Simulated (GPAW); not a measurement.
## Cl K ELNES/XANES of AgCl (Pm-3m) from DFT

Aim: the near-edge shape at the Cl K edge of AgCl (Pm-3m), and what the core hole does to it.

Program: GPAW 26.7.0. Level of theory: X-ray absorption from dipole matrix elements to empty bands, plane-wave PAW LDA. Results are calculated unless marked as measured.

### 1. The structure

Symmetry: Pm-3m, No. 221, cubic system. The conventional cell has a = 3.434 Å, b = 3.434 Å, c = 3.434 Å, α = 90.00°, β = 90.00°, γ = 90.00°. Nearest to Ag lie 8 Cl at 2.97 Å. Nearest to Cl lie 8 Ag at 2.97 Å. Farther neighbours and most contacts between anions are not listed.

As a file:

```cif
data_structure
_symmetry_space_group_name_H-M 'P 1'
_symmetry_Int_Tables_number 1
_cell_length_a 3.4340
_cell_length_b 3.4340
_cell_length_c 3.4340
_cell_angle_alpha 90.000
_cell_angle_beta 90.000
_cell_angle_gamma 90.000
_cell_volume 40.49
loop_
_atom_site_label
_atom_site_type_symbol
_atom_site_fract_x
_atom_site_fract_y
_atom_site_fract_z
_atom_site_occupancy
Ag1 Ag 0.00000 0.00000 0.00000 1
Cl2 Cl 0.50000 0.50000 0.50000 1
```

### 2. The field without a hole

The ground state comes first: it tells whether the system has a gap, which decides how the excited electron is treated.

scf.py

```python
import numpy as np
from ase import Atoms
from ase.parallel import parprint, paropen
from gpaw import GPAW, PW, FermiDirac, Mixer, MixerDif, setup_paths
from gpaw.test import gen
setup_paths.insert(0, '.')
gen('Cl', name='nch1s', xcname='LDA', corehole=(1, 0, 0), write_xml=True)
from gpaw.mpi import world
world.barrier()

atoms = Atoms('AgCl',
    cell=[[3.433973, 0, 0],
     [0, 3.433973, 0],
     [0, 0, 3.433973]],
    scaled_positions=[[0, 0, 0],
     [0.5, 0.5, 0.5]],
    pbc=True)
atoms.calc = calc = GPAW(legacy_gpaw=True, mode=PW(430, force_complex_dtype=True), xc='LDA', setups={1: 'nch1s'},
    kpts={'size': (7, 7, 7), 'gamma': True}, occupations=FermiDirac(0.05),
    charge=0, mixer=Mixer(0.1, 5, 50), maxiter=150,
    convergence={'density': 0.0001, 'eigenstates': 1e-6}, txt='scf.txt')
energy = atoms.get_potential_energy() + calc.get_reference_energy()
ef = calc.get_fermi_level()
out = dict(energy=energy, fermi=ef, forces=atoms.get_forces().tolist())
parprint(f'all-electron energy {energy:.4f} eV, Fermi level {ef:.4f} eV')
ev = np.array([[calc.get_eigenvalues(k, s) for k in range(len(calc.get_ibz_k_points()))] for s in range(calc.get_number_of_spins())])
out['homo'], out['lumo'], out['counts'] = ev[ev < ef].max(), ev[ev > ef].min(), sorted(set((ev < ef).sum((0, 2)).tolist()))
out['filled'] = (ev[:, 0] < ef).sum(1).tolist()
import json
with paropen('out.json', 'w') as f:
    json.dump(out, f)
```

On the command line:

```console
$ OMP_NUM_THREADS=1 mpirun -n 2 gpaw python scf.py
```

Numbers of over 12 decimals in the logs are rounded to 6 here.

What it wrote:

```text
Input parameters:
  convergence: {density: 0.0001,
                eigenstates: 1e-06}
  kpts: {gamma: True,
         size: (7, 7, 7)}
  maxiter: 150
  mixer: {backend: pulay,
          beta: 0.1,
          method: separate,
          nmaxold: 5,
          weight: 50}
  mode: {ecut: 430.0,
         force_complex_dtype: True,
         name: pw}
  occupations: {fixmagmom: False,
                name: fermi-dirac,
                width: 0.05}
  setups: {1: nch1s}

Initialize ...

[... PAW data sets ...]

Reference energy: -156983.661891  # eV

Spin-paired calculation

[... convergence settings ...]
Symmetries present (total): 48
  [... symmetry matrices ...]

343 k-points: 7 x 7 x 7 Monkhorst-Pack grid
20 k-points in the irreducible part of the Brillouin zone
       k-points in crystal coordinates                weights
   0:     0.00000000    0.00000000    0.00000000          1/343
   1:     0.14285714    0.00000000    0.00000000          6/343
   2:     0.14285714    0.14285714    0.00000000         12/343
   3:     0.14285714    0.14285714    0.14285714          8/343
   4:     0.28571429    0.00000000    0.00000000          6/343
   5:     0.28571429    0.14285714    0.00000000         24/343
   6:     0.28571429    0.14285714    0.14285714         24/343
   7:     0.28571429    0.28571429    0.00000000         12/343
   8:     0.28571429    0.28571429    0.14285714         24/343
   9:     0.28571429    0.28571429    0.28571429          8/343
          ...
  19:     0.42857143    0.42857143    0.42857143          8/343

Wave functions: Plane wave expansion
  Cutoff energy: 430.000 eV
  Number of coefficients (min, max): 799, 830
  Pulay-stress correction: 0.000000 eV/Ang^3 (de/decut=0.000000)
  Using FFTW library
  Wavefunction extrapolation:
    Improved wavefunction reuse through dual PAW basis

Occupation numbers: Fermi-Dirac:
  width: 0.0500  # eV

Eigensolver
   Davidson(niter=2)

Densities:
  Coarse grid: 18*18*18 grid
  Fine grid: 36*36*36 grid
  Total Charge: 0.000000

Density mixing:
  Method: separate
  Backend: pulay
  Linear mixing parameter: 0.1
  old densities: 5
  Width of damping distribution: 1.1
  Damping of long wavelength oscillations: 50

[... Hamiltonian set-up ...]
Number of atoms: 2
Number of atomic orbitals: 16
Number of bands in calculation: 16
Number of valence electrons: 24
Bands to converge: occupied

... initialized

Initializing position-dependent things.

Density initialized from atomic densities
Creating initial wave functions:
  16 bands from LCAO basis set

Positions:
   0 Ag     0.000000    0.000000    0.000000    ( 0.0000,  0.0000,  0.0000)
   1 Cl     1.716986    1.716986    1.716986    ( 0.0000,  0.0000,  0.0000)

Unit cell:
           periodic     x           y           z      points  spacing
  1. axis:    yes    3.433973    0.000000    0.000000    18     0.1908
  2. axis:    yes    0.000000    3.433973    0.000000    18     0.1908
  3. axis:    yes    0.000000    0.000000    3.433973    18     0.1908

  Lengths:   3.433973   3.433973   3.433973
  Angles:   90.000000  90.000000  90.000000

Effective grid spacing dv^(1/3) = 0.1908

iter:   1    -6.717828
iter:   2    -6.617197   -1.98  -1.54
iter:   3    -6.490205   -2.12  -1.61
iter:   4    -6.504654   -3.18  -1.83
iter:   5    -6.476251   -3.26  -1.90
iter:   6    -6.475207   -4.36  -2.72
iter:   7    -6.472535c  -3.61  -2.78
iter:   8    -6.472414c  -4.29  -3.08
iter:   9    -6.472427c  -5.70  -3.39
iter:  10    -6.472402c  -5.76  -3.31
iter:  11    -6.472399c  -7.06c -4.21c

Converged after 11 iterations.

Dipole moment: (-0.000000, -0.000000, -0.000000) |e|*Ang

Energy contributions relative to reference atoms: (reference = -156983.661891)

Kinetic:         +2.673828
Potential:       -3.168111
External:        +0.000000
XC:              -6.010068
Entropy (-ST):   -0.000451
Local:           +0.032177
SIC:             +0.000000
--------------------------
Free energy:     -6.472625
Extrapolated:    -6.472399

Showing only first 2 kpts
 Kpt  Band  Eigenvalues  Occupancy
  0    10      2.30195    2.00000
  0    11      2.30195    2.00000
  0    12      4.09855    0.32502
  0    13     13.01010    0.00000

  1    10      2.79884    2.00000
  1    11      2.79884    2.00000
  1    12      5.04821    0.00000
  1    13     12.98191    0.00000

Fermi level: 4.01657

Gap: 0.324 eV
Transition (v -> c):
  (s=0, k=10, n=11, [0.43, 0.00, 0.00]) -> (s=0, k=0, n=12, [0.00, 0.00, 0.00])
Direct/indirect transitions are different
Direct gap: 1.797 eV
Transition at: (s=0, k=0, n=11, [0.00, 0.00, 0.00])

Forces in eV/Ang:
  0 Ag    0.00000    0.00000    0.00000
  1 Cl    0.00000    0.00000    0.00000
Scalar-relativistic atomic LDA calculation for Cl (Chlorine, Z=17)
Core hole in 1s state (1s occupation: 2.0)
450 radial gridpoints.
|------------------------------------------------|
|------------------------------------------------|
[... the atom generator's iteration count ...]

Energy contributions:
-------------------------
Kinetic:     +461.711596
XC:           -26.712365
Potential:   -895.068763
-------------------------
Total:       -460.069532

state      eigenvalue         ekin         rmax
-----------------------------------------------
1s^2.0 :  -100.742161   137.761138        0.060
2s^2.0 :    -9.249220    21.499282        0.363
2p^6.0 :    -7.042117    20.643037        0.301
3s^2.0 :    -0.760282     3.449200        1.278
3p^5.0 :    -0.319739     2.486826        1.424
-----------------------------------------------
(units: Bohr and Hartree)

Generating PAW setup
Kinetic energy of the core from tauc = 443.785911
Cutoffs:
rc(s)=1.500
rc(p)=1.500
rc(d)=1.500
rc(vbar)=1.350
rc(comp)=1.500
rc(nct)=1.500

Kinetic energy of the core states: 442.379064
Charge: 0.0
Core electrons: 10.0
Valence electrons: 7.0
Pseudo-core charge: 0.174518
Shape function alpha=4.444
Pseudo-electron charge 7.502891
state    eigenvalue         norm
--------------------------------
3s(2) :    -0.760282     1.143215
*s    :     0.239718
3p(5) :    -0.319739     1.008389
*p    :     0.680261
*d    :     0.000000
--------------------------------

Diagonalizing with gridspacing h=0.050

state   all-electron     PAW
-------------------------------
3s:      -0.760282    -0.760987
3p:      -0.319739    -0.320416
*d:                    0.046341
*f:                    0.076040
-------------------------------
all-electron energy -156990.1343 eV, Fermi level 4.0166 eV
```

Elapsed: 3.9 s, on 2 MPI ranks of Arm Neoverse V2, shared host; peak memory 0.16 GiB; 7.7 s of CPU time.

The mesh shows a gap of only 0.32 eV, so the system is treated as a metal and the core electron is put at the Fermi level (neutral cell).

### 3. Spectrum without a core hole, Cl atom 2

This cheap baseline ignores the attraction of the hole: it shows the absorber's empty states as they are in the ground state. The data set with a hole of occupation 0 only carries the core orbital.

The absorber has 8 Ag at 2.97 Å (cubic, site symmetry m-3m).

xas.py

```python
import numpy as np
from ase import Atoms
from ase.parallel import parprint, paropen
from gpaw import GPAW, PW, FermiDirac, Mixer, MixerDif, setup_paths
from gpaw.test import gen
setup_paths.insert(0, '.')
gen('Cl', name='nch1s', xcname='LDA', corehole=(1, 0, 0), write_xml=True)
from gpaw.mpi import world
world.barrier()

atoms = Atoms('AgCl',
    cell=[[3.433973, 0, 0],
     [0, 3.433973, 0],
     [0, 0, 3.433973]],
    scaled_positions=[[0, 0, 0],
     [0.5, 0.5, 0.5]],
    pbc=True)
atoms.calc = calc = GPAW(legacy_gpaw=True, mode=PW(430, force_complex_dtype=True), xc='LDA', setups={1: 'nch1s'},
    kpts={'size': (10, 10, 10), 'gamma': True}, occupations=FermiDirac(0.1),
    charge=0, mixer=Mixer(0.1, 5, 50), maxiter=150,
    convergence={'density': 0.0001, 'eigenstates': 1e-6}, txt='scf.txt')
energy = atoms.get_potential_energy() + calc.get_reference_energy()
ef = calc.get_fermi_level()
out = dict(energy=energy, fermi=ef, forces=atoms.get_forces().tolist())
parprint(f'all-electron energy {energy:.4f} eV, Fermi level {ef:.4f} eV')
ev = np.array([[calc.get_eigenvalues(k, s) for k in range(len(calc.get_ibz_k_points()))] for s in range(calc.get_number_of_spins())])
out['homo'], out['lumo'], out['counts'] = ev[ev < ef].max(), ev[ev > ef].min(), sorted(set((ev < ef).sum((0, 2)).tolist()))
out['filled'] = (ev[:, 0] < ef).sum(1).tolist()

from ase.units import Ha
from gpaw.xas import dipole_matrix_elements
nb = int(calc.get_number_of_electrons() / 2) + 27
top = nb
nscf = calc.fixed_density(kpts={'size': (9, 9, 9), 'gamma': True},
    convergence={'eigenstates': 1.0}, txt='nscf.txt')
nscf.diagonalize_full_hamiltonian(nbands=nb)
cell = atoms.cell.array
ops = [cell.T @ U.T @ np.linalg.inv(cell.T) for U in nscf.wfs.kd.symmetry.op_scc]
E = np.arange(-25, 34, 0.1)
fwhm = np.interp(E, [4, 25], [0.9, 3.5])
Y, X, zero, highest = 0, 0, 1e9, 1e9
for spin in range(nscf.get_number_of_spins()):
    wfs = nscf.wfs
    A = dipole_matrix_elements(wfs.setups[1])
    eps = np.zeros((wfs.kd.nibzkpts, nb))
    d = np.zeros((3, A.shape[1], wfs.kd.nibzkpts, nb), complex)
    for kpt in wfs.kpt_u:
        if kpt.s == spin and 1 in kpt.P_ani:
            eps[kpt.k] = kpt.eps_n * Ha
            d[:, :, kpt.k] = (kpt.weight * wfs.nspins / 2) ** 0.5 * np.inner(A, kpt.P_ani[1])
    world.sum(eps)
    world.sum(d)
    T = np.einsum('amkn,bmkn->abkn', d, d.conj()).real
    T = sum(np.einsum('ai,ijkn,bj->abkn', R, T, R) for R in ops) / len(ops)
    empty = eps > ef
    zero, highest = min(zero, eps[empty].min()), min(highest, eps[:, top - 1].min())
    lines = [(eps, T, empty)] if spin == 0 else lines + [(eps, T, empty)]
for eps, T, empty in lines:
    f = np.einsum('aakn->akn', T).reshape(3, -1)
    x = eps.ravel() - zero
    w = np.interp(x, E, fwhm) / 2.35482
    g = np.exp(-0.5 * ((E[:, None] - x) / w) ** 2) / (w * (2 * np.pi) ** 0.5)
    Y = Y + (f * empty.ravel()) @ g.T
    X = X + (f * ~empty.ravel()) @ g.T
out.update(E=E.round(2).tolist(), xas=Y.tolist(), xes=X.tolist(), zero=zero, valid=highest - zero, nk=len(eps), nb=nb)
for i in range(0, len(E), 10):
    parprint(f'{E[i]:7.2f}', *(f'{v:10.3e}' for v in Y[:, i]))
import json
with paropen('out.json', 'w') as f:
    json.dump(out, f)
```

On the command line:

```console
$ OMP_NUM_THREADS=1 mpirun -n 2 gpaw python xas.py
```

What it wrote:

```text
Input parameters:
  convergence: {density: 0.0001,
                eigenstates: 1e-06}
  kpts: {gamma: True,
         size: (10, 10, 10)}
  maxiter: 150
  mixer: {backend: pulay,
          beta: 0.1,
          method: separate,
          nmaxold: 5,
          weight: 50}
  mode: {ecut: 430.0,
         force_complex_dtype: True,
         name: pw}
  occupations: {fixmagmom: False,
                name: fermi-dirac,
[...]
*p    :     0.680261
*d    :     0.000000
--------------------------------

Diagonalizing with gridspacing h=0.050

state   all-electron     PAW
-------------------------------
3s:      -0.760282    -0.760987
3p:      -0.319739    -0.320416
*d:                    0.046341
*f:                    0.076040
-------------------------------
all-electron energy -156990.1350 eV, Fermi level 4.2627 eV
[...]
32.00  1.841e-06  1.841e-06  1.841e-06
  33.00  1.869e-06  1.869e-06  1.869e-06
[key lines of the parts left out:]
Converged after 11 iterations.
Dipole moment: (-0.000000, -0.000000, -0.000000) |e|*Ang
Free energy:     -6.473902
Fermi level: 4.26272
```

Wall time 28 s (2 MPI ranks); peak memory 0.26 GiB.

The Cl K spectrum, Cl atom 2, no core hole (energy from the lowest empty level; intensity scaled to a mean of 1 over the first 20 eV):

| E (eV) | intensity |
| --- | --- |
| -2.0 | 0.00 |
| -1.5 | 0.00 |
| -1.0 | 0.00 |
| -0.5 | 0.01 |
| 0.0 | 0.06 |
| 0.5 | 0.14 |
| 1.0 | 0.26 |
| 1.5 | 0.54 |
| 2.0 | 1.29 |
| 2.5 | 2.85 |
| 3.0 | 2.75 |
| 3.5 | 1.12 |
| 4.0 | 0.31 |
| 4.5 | 0.38 |
| 5.0 | 0.73 |
| 5.5 | 1.21 |
| 6.0 | 1.59 |
| 6.5 | 1.53 |
| 7.0 | 1.41 |
| 7.5 | 1.53 |
| 8.0 | 1.52 |
| 8.5 | 1.22 |
| 9.0 | 0.96 |
| 9.5 | 1.00 |
| 10.0 | 1.14 |
| 10.5 | 1.13 |
| 11.0 | 0.99 |
| 11.5 | 0.85 |
| 12.0 | 0.78 |
| 12.5 | 0.78 |
| 13.0 | 0.81 |
| 13.5 | 0.80 |
| 14.0 | 0.78 |
| 14.5 | 0.75 |
| 15.0 | 0.71 |
| 15.5 | 0.65 |
| 16.0 | 0.60 |
| 16.5 | 0.60 |
| 17.0 | 0.64 |
| 17.5 | 0.72 |
| 18.0 | 0.84 |
| 18.5 | 0.97 |
| 19.0 | 1.11 |
| 19.5 | 1.24 |
| 20.0 | 1.33 |
| 20.5 | 1.38 |
| 21.0 | 1.40 |
| 21.5 | 1.40 |
| 22.0 | 1.40 |
| 22.5 | 1.41 |
| 23.0 | 1.42 |
| 23.5 | 1.41 |
| 24.0 | 1.40 |
| 24.5 | 1.37 |
| 25.0 | 1.32 |
| 25.5 | 1.26 |
| 26.0 | 1.19 |
| 26.5 | 1.13 |
| 27.0 | 1.07 |
| 27.5 | 1.02 |
| 28.0 | 0.98 |
| 28.5 | 0.95 |
| 29.0 | 0.93 |
| 29.5 | 0.92 |
| 30.0 | 0.91 |
| 30.5 | 0.91 |
| 31.0 | 0.92 |
| 31.5 | 0.93 |
| 32.0 | 0.95 |

Main maxima below 24 eV (height): 2.7 eV (3.16), 6.1 eV (1.61), 7.8 eV (1.56), 10.2 eV (1.16) and 23.2 eV (1.42). A K edge sees empty p states on the absorber.

The same matrix elements for filled bands give the Cl K emission of Cl atom 2 (ground-state approximation; energy from the lowest empty level, largest value 1):

| E (eV) | emission |
| --- | --- |
| -24.00 | 0.00 |
| -23.25 | 0.00 |
| -22.50 | 0.00 |
| -21.75 | 0.00 |
| -21.00 | 0.00 |
| -20.25 | 0.00 |
| -19.50 | 0.00 |
| -18.75 | 0.00 |
| -18.00 | 0.00 |
| -17.25 | 0.00 |
| -16.50 | 0.00 |
| -15.75 | 0.00 |
| -15.00 | 0.00 |
| -14.25 | 0.00 |
| -13.50 | 0.00 |
| -12.75 | 0.00 |
| -12.00 | 0.00 |
| -11.25 | 0.00 |
| -10.50 | 0.00 |
| -9.75 | 0.00 |
| -9.00 | 0.00 |
| -8.25 | 0.00 |
| -7.50 | 0.00 |
| -6.75 | 0.00 |
| -6.00 | 0.10 |
| -5.25 | 0.57 |
| -4.50 | 0.73 |
| -3.75 | 0.61 |
| -3.00 | 0.37 |
| -2.25 | 0.54 |
| -1.50 | 0.97 |
| -0.75 | 0.38 |
| 0.00 | 0.01 |
| 0.75 | 0.00 |
| 1.50 | 0.00 |
| 2.25 | 0.00 |
| 3.00 | 0.00 |

Emission maxima: -4.8 eV (0.76) and -1.4 eV (1.00).

### 4. Supercell without a hole, the energy reference

The photon energy needs a difference of total energies, so the cell and mesh of the coming hole run are first run without a hole.

scf.py, as its differences from that of step 2:

```diff
@@ -10,11 +10,17 @@
 
-atoms = Atoms('AgCl',
-    cell=[[3.433973, 0, 0],
-     [0, 3.433973, 0],
-     [0, 0, 3.433973]],
+atoms = Atoms('Ag4Cl4',
+    cell=[[3.433973, 3.433973, 3.433973],
+     [-3.433973, 3.433973, -3.433973],
+     [-3.433973, -3.433973, 3.433973]],
     scaled_positions=[[0, 0, 0],
-     [0.5, 0.5, 0.5]],
+     [0, 0.5, 0.5],
+     [0.5, 0, 0.5],
+     [0.5, 0.5, 0],
+     [0.5, 0, 0],
+     [0.5, 0.5, 0.5],
+     [0, 0, 0.5],
+     [0, 0.5, 0]],
     pbc=True)
-atoms.calc = calc = GPAW(legacy_gpaw=True, mode=PW(430, force_complex_dtype=True), xc='LDA', setups={1: 'nch1s'},
-    kpts={'size': (7, 7, 7), 'gamma': True}, occupations=FermiDirac(0.05),
+atoms.calc = calc = GPAW(legacy_gpaw=True, mode=PW(430, force_complex_dtype=True), xc='LDA', setups={4: 'nch1s'},
+    kpts={'size': (5, 5, 5), 'gamma': True}, occupations=FermiDirac(0.1),
     charge=0, mixer=Mixer(0.1, 5, 50), maxiter=150,
```

On the command line:

```console
$ OMP_NUM_THREADS=1 mpirun -n 2 gpaw python scf.py
```

What it wrote:

```text
Input parameters:
  convergence: {density: 0.0001,
                eigenstates: 1e-06}
  kpts: {gamma: True,
         size: (5, 5, 5)}
  maxiter: 150
  mixer: {backend: pulay,
          beta: 0.1,
          method: separate,
          nmaxold: 5,
          weight: 50}
  mode: {ecut: 430.0,
         force_complex_dtype: True,
         name: pw}
  occupations: {fixmagmom: False,
                name: fermi-dirac,
[...]
3s(2) :    -0.760282     1.143215
*s    :     0.239718
3p(5) :    -0.319739     1.008389
*p    :     0.680261
*d    :     0.000000
--------------------------------

Diagonalizing with gridspacing h=0.050

state   all-electron     PAW
-------------------------------
3s:      -0.760282    -0.760987
3p:      -0.319739    -0.320416
*d:                    0.046341
*f:                    0.076040
-------------------------------
all-electron energy -627960.5398 eV, Fermi level 4.2110 eV
[key lines of the parts left out:]
Converged after 11 iterations.
Dipole moment: (0.000000, 0.000000, 0.000000) |e|*Ang
Free energy:    -25.896809
Fermi level: 4.21100
```

The job ended after 35 s (2 MPI ranks; peak memory 0.26 GiB; 71 s of CPU time).

Reference energy: -627960.540 eV with the cores included.

(Continued in part 2 of 3.)

[Banner, clock and machine lines of the logs are left out without a mark of their own.]

[Logs are printed without paths, hosts, clocks, repeated set-up lines and the standing remarks that a program may print on its own settings, such as how far it seeks lower states.]

[Hosts, paths, dates, database ids (printed as entryN), source tags and the programs' standing remarks are cut or masked in the printed files.]

[Lists of maxima count a maximum above −3 eV only where it reaches 4 % of the highest in the window and stands out from its surroundings by 2 % of it (1.5 % where it reaches 55 %); shoulders and weaker maxima are passed over, and of the rest the first, up to two pre-edge ones and the few strongest are named.]
